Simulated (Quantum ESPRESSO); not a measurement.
**FeAgO2: which magnetic order is lowest**

Does FeAgO2 prefer parallel or opposed moments, or none?

Calculated with Quantum ESPRESSO 7.5; LDA with U = 4.5 eV on Fe d (ortho-atomic projectors); plane waves with GBRV 1.5 LDA potentials, no spin-orbit coupling.

## (1) Set-up

Symmetry: R-3m, No. 166, trigonal system. Conventional cell: a = 3.039 Å, b = 3.039 Å, c = 18.590 Å, α = 90.00°, β = 90.00°, γ = 120.00°. Nearest to Fe lie 6 O at 2.04 Å. Nearest to Ag lie 2 O at 2.07 Å. Nearest to O lie 3 Fe at 2.04 Å and 1 Ag at 2.07 Å. Farther neighbours and most contacts between anions are not listed.

The cell comes from the Crystallography Open Database.

## (2) Run 1, typed as ferro +

The signs are those of the starting moments on the seeded atoms, the atoms that are given a moment.

Input file pw.in:

```
&CONTROL
  calculation = 'scf'
  prefix = 'pwscf'
  outdir = './tmp'
  pseudo_dir = './pseudo'
  disk_io = 'nowf'
/
&SYSTEM
  ibrav = 0
  nat = 4
  ntyp = 3
  ecutwfc = 40
  ecutrho = 280
  nbnd = 34
  occupations = 'smearing'
  smearing = 'fd'
  degauss = 0.00367493
  nspin = 2
  starting_magnetization(1) = 0.25
  starting_magnetization(2) = 0
  starting_magnetization(3) = 0
/
&ELECTRONS
  conv_thr = 8d-09
  electron_maxstep = 150
  mixing_beta = 0.3
/
ATOMIC_SPECIES
Fe     55.8450 fe_lda_v1.5.uspp.F.UPF
Ag    107.8682 ag_lda_v1.4.uspp.F.UPF
O      15.9990 o_lda_v1.2.uspp.F.UPF
CELL_PARAMETERS angstrom
   1.5195500000    0.8773126015    6.1966666667
  -1.5195500000    0.8773126015    6.1966666667
   0.0000000000   -1.7546252031    6.1966666667
ATOMIC_POSITIONS crystal
Fe      0.5000000000    0.5000000000    0.5000000000
Ag      0.0000000000    0.0000000000    0.0000000000
O       0.1112000000    0.1112000000    0.1112000000
O       0.8888000000    0.8888000000    0.8888000000
K_POINTS automatic
8 8 8 0 0 0
HUBBARD {ortho-atomic}
U Fe-3d 4.5000
```

Launch:

```bash
$ OMP_NUM_THREADS=1 mpirun -n 4 pw.x -nk 4 -in pw.in > pw.out
```

Output:

```text
Program PWSCF v.7.5 starts

     Message from routine setup:
     using ibrav=0 with symmetry is DISCOURAGED, use correct ibrav instead

     K-points division:     npool     =       4
     Subspace diagonalization in iterative solution of the eigenvalue problem:

     G-vector sticks info
     --------------------
     sticks:   dense  smooth     PW     G-vecs:    dense   smooth      PW
     Sum        1513     865    297                26475    11465    2301

     Using Slab Decomposition

     bravais-lattice index     =            0
     lattice parameter (alat)  =      12.1704  a.u.
     unit-cell volume          =     334.4840 (a.u.)^3
     number of atoms/cell      =            4
     number of atomic types    =            3
     number of electrons       =        47.00
     number of Kohn-Sham states=           34
     kinetic-energy cutoff     =      40.0000  Ry
     charge density cutoff     =     280.0000  Ry
     scf convergence threshold =      8.0E-09
     mixing beta               =       0.3000
     number of iterations used =            8  plain     mixing
     Exchange-correlation= SLA  PZ   NOGX NOGC
                           (   1   1   0   0   0   0   0)
     Hubbard projectors: ortho-atomic
     Hubbard parameters of DFT+U (Dudarev formulation) in eV:
     U(Fe-3d) =  4.5000

     Internal variables: lda_plus_u =T, lda_plus_u_kind = 0

     Internal variables: orbital_resolved =F, hub_pot_fix =F, apply_U = F

     celldm(1)=  12.170392  celldm(2)=   0.000000  celldm(3)=   0.000000
     celldm(4)=   0.000000  celldm(5)=   0.000000  celldm(6)=   0.000000

     crystal axes: (cart. coord. in units of alat)
               a(1) = (   0.235944   0.136222   0.962171 )
               a(2) = (  -0.235944   0.136222   0.962171 )
               a(3) = (   0.000000  -0.272445   0.962171 )

     reciprocal axes: (cart. coord. in units 2 pi/alat)
               b(1) = (  2.119145  1.223489  0.346439 )
               b(2) = ( -2.119145  1.223489  0.346439 )
               b(3) = ( -0.000000 -2.446978  0.346439 )

     PseudoPot. # 1 for Fe read from file:
     fe_lda_v1.5.uspp.F.UPF
     Pseudo is Ultrasoft + core correction, Zval = 16.0
     Generated by new atomic code, or converted to UPF format
     Using radial grid of  861 points,  6 beta functions with:
                l(1) =   0
                l(2) =   0
                l(3) =   1
                l(4) =   1
                l(5) =   2
                l(6) =   2
     Q(r) pseudized with  8 coefficients,  rinner =    1.000   1.000   1.000
                                                       1.000   1.000

     PseudoPot. # 2 for Ag read from file:
     ag_lda_v1.4.uspp.F.UPF
     Pseudo is Ultrasoft + core correction, Zval = 19.0
     Generated by new atomic code, or converted to UPF format
     Using radial grid of  887 points,  6 beta functions with:
                l(1) =   0
                l(2) =   0
                l(3) =   1
                l(4) =   1
                l(5) =   2
                l(6) =   2
     Q(r) pseudized with  6 coefficients,  rinner =    1.300   1.300   1.300
                                                       1.300   1.300

     PseudoPot. # 3 for O  read from file:
     o_lda_v1.2.uspp.F.UPF
     Pseudo is Ultrasoft + core correction, Zval =  6.0
     Generated by new atomic code, or converted to UPF format
     Using radial grid of  737 points,  5 beta functions with:
                l(1) =   0
                l(2) =   0
                l(3) =   1
                l(4) =   1
                l(5) =   2
     Q(r) pseudized with  8 coefficients,  rinner =    0.900   0.900   0.900
                                                       0.900   0.900

     atomic species   valence    mass     pseudopotential
     Fe               16.00    55.84500     Fe( 1.00)
     Ag               19.00   107.86820     Ag( 1.00)
     O                 6.00    15.99900     O ( 1.00)

     Starting magnetic structure
     atomic species   magnetization
     Fe              0.250
     Ag              0.000
     O               0.000

     12 Sym. Ops., with inversion, found

   Cartesian axes

     site n.     atom                  positions (alat units)
         1        Fe     tau(   1) = (   0.0000000  -0.0000000   1.4432571  )
         2        Ag     tau(   2) = (   0.0000000   0.0000000   0.0000000  )
         3        O      tau(   3) = (  -0.0000000  -0.0000000   0.3209804  )
         4        O      tau(   4) = (   0.0000000  -0.0000000   2.5655338  )

     number of k points=    65  Fermi-Dirac smearing, width (Ry)=  0.0037
                       cart. coord. in units 2pi/alat
        k(    1) = (   0.0000000   0.0000000   0.0000000), wk =   0.0019531
        k(    2) = (  -0.0000000  -0.3058723   0.0433048), wk =   0.0117188
        k(    3) = (  -0.0000000  -0.6117445   0.0866097), wk =   0.0117188
        k(    4) = (  -0.0000000  -0.9176168   0.1299145), wk =   0.0117188
        k(    5) = (   0.0000000   1.2234890  -0.1732193), wk =   0.0058594
        [... 60 further k-points ...]

     Dense  grid:    26475 G-vectors     FFT dimensions: (  72,  72,  72)

     Smooth grid:    11465 G-vectors     FFT dimensions: (  50,  50,  50)

     Check: negative core charge=   -0.000026
     Generating pointlists ...
     new r_m :   0.1304 (alat units)  1.5864 (a.u.) for type    1
     new r_m :   0.1324 (alat units)  1.6114 (a.u.) for type    2
     new r_m :   0.1304 (alat units)  1.5864 (a.u.) for type    3

     Initial potential from superposition of free atoms

     starting charge      45.5000, renormalised to      47.0000

     STARTING HUBBARD OCCUPATIONS:

     =================== HUBBARD OCCUPATIONS ===================
     ------------------------ ATOM    1 ------------------------
     Tr[ns(  1)] (up, down, total) =   5.00000  0.00000  5.00000
     Atomic magnetic moment for atom   1 =   5.00000
     [... lines left out ...]
     Number of occupied Hubbard levels =    5.0000

     Atomic wfc used for Hubbard projectors are orthogonalized

     Starting wfcs are   34 randomized atomic wfcs

     Self-consistent Calculation

     iteration #  1     ecut=    40.00 Ry     beta= 0.30
     Davidson diagonalization with overlap
     ethr =  1.00E-02,  avg # of iterations =  5.5

     =================== HUBBARD OCCUPATIONS ===================
     ------------------------ ATOM    1 ------------------------
     Tr[ns(  1)] (up, down, total) =   4.95763  4.68035  9.63798
     Atomic magnetic moment for atom   1 =   0.27728
     [... lines left out ...]
     Number of occupied Hubbard levels =    9.6380

     total energy              =    -593.60785600 Ry
     estimated scf accuracy    <      39.77185143 Ry

     total magnetization       =     0.26 Bohr mag/cell
     absolute magnetization    =     0.69 Bohr mag/cell

     iteration #  2     ecut=    40.00 Ry     beta= 0.30
     Davidson diagonalization with overlap
     ethr =  1.00E-02,  avg # of iterations =  3.9

     total energy              =    -605.97140357 Ry
     estimated scf accuracy    <      95.25934890 Ry

     total magnetization       =     0.11 Bohr mag/cell
     absolute magnetization    =     0.16 Bohr mag/cell

     iteration #  3     ecut=    40.00 Ry     beta= 0.30
     Davidson diagonalization with overlap
     ethr =  1.00E-02,  avg # of iterations =  4.3

     total energy              =    -609.82283302 Ry
     estimated scf accuracy    <       8.61540561 Ry

     total magnetization       =     3.00 Bohr mag/cell
     absolute magnetization    =     3.08 Bohr mag/cell

     [... further iterations left out ...]

     iteration # 16     ecut=    40.00 Ry     beta= 0.30
     Davidson diagonalization with overlap
     ethr =  9.36E-08,  avg # of iterations =  2.1

     total energy              =    -610.39313799 Ry
     estimated scf accuracy    <       0.00002088 Ry

     total magnetization       =     5.00 Bohr mag/cell
     absolute magnetization    =     5.00 Bohr mag/cell

     iteration # 17     ecut=    40.00 Ry     beta= 0.30
     Davidson diagonalization with overlap
     ethr =  4.44E-08,  avg # of iterations =  1.0

     total energy              =    -610.39314023 Ry
     estimated scf accuracy    <       0.00000059 Ry

     total magnetization       =     5.00 Bohr mag/cell
     absolute magnetization    =     5.00 Bohr mag/cell

     iteration # 18     ecut=    40.00 Ry     beta= 0.30
     Davidson diagonalization with overlap
     ethr =  1.24E-09,  avg # of iterations =  1.6

     total energy              =    -610.39314024 Ry
     estimated scf accuracy    <       0.00000023 Ry

     total magnetization       =     5.00 Bohr mag/cell
     absolute magnetization    =     5.00 Bohr mag/cell

     iteration # 19     ecut=    40.00 Ry     beta= 0.30
     Davidson diagonalization with overlap
     ethr =  4.94E-10,  avg # of iterations =  1.5

     Magnetic moment per site  (integrated on atomic sphere of radius R)
     atom   1 (R=0.130)  charge= 13.0773  magn=  3.9677
     atom   2 (R=0.132)  charge= 15.3316  magn=  0.0409
     atom   3 (R=0.130)  charge=  5.5549  magn=  0.2900
     atom   4 (R=0.130)  charge=  5.5549  magn=  0.2900

     End of self-consistent calculation

     =================== HUBBARD OCCUPATIONS ===================
     ------------------------ ATOM    1 ------------------------
     Tr[ns(  1)] (up, down, total) =   4.97879  0.73167  5.71046
     Atomic magnetic moment for atom   1 =   4.24711
     [... lines left out ...]
     Number of occupied Hubbard levels =    5.7105

     Number of k-points >= 100: set verbosity='high' to print the bands.

     the Fermi energy is    11.7849 ev

!    total energy              =    -610.39314027 Ry
     estimated scf accuracy    <          4.0E-09 Ry
     smearing contrib. (-TS)   =      -0.00000017 Ry
     internal energy E=F+TS    =    -610.39314010 Ry

     The total energy is F=E-TS. E is the sum of the following terms:
     one-electron contribution =    -318.69615057 Ry
     hartree contribution      =     180.00428828 Ry
     xc contribution           =     -71.72855401 Ry
     ewald contribution        =    -400.07170684 Ry
     Hubbard energy            =       0.09898304 Ry

     total magnetization       =     5.00 Bohr mag/cell
     absolute magnetization    =     5.00 Bohr mag/cell

     convergence has been achieved in  19 iterations

=------------------------------------------------------------------------------=
   JOB DONE.
=------------------------------------------------------------------------------=
```

The job ended after 91 s (4 MPI ranks of Intel Xeon Platinum 8488C (Sapphire Rapids), shared host; peak memory 0.59 GiB).

Spin moment in the atom's sphere by atom:

| atom | spin moment in the atom's sphere (μB) |
| --- | --- |
| Fe1 | 3.97 |
| Ag2 | 0.04 |
| O3 | 0.29 |
| O4 | 0.29 |

This step gave:

| Property | Result |
| --- | --- |
| smearing term TS | 2.32e-6 eV |
| magnetization | 5 μB |
| absolute magnetization | 5.001 μB |
| final state | ferromagnetic |

[end of part 1 of 3]

[Logs and program files are shortened in this print: banners, set-up blocks, solver, clock and traceback lines can be left out without a mark of their own.]

[Logs are printed without paths, hosts, clocks, repeated set-up lines and the standing remarks that a program may print on its own settings, such as how far it seeks lower states.]

[Hosts, paths, dates, database ids (printed as entryN), source tags and the programs' standing remarks are cut or masked in the printed files.]

[Where a cell is said to come from a database of computed structures, the database is the Materials Project.]
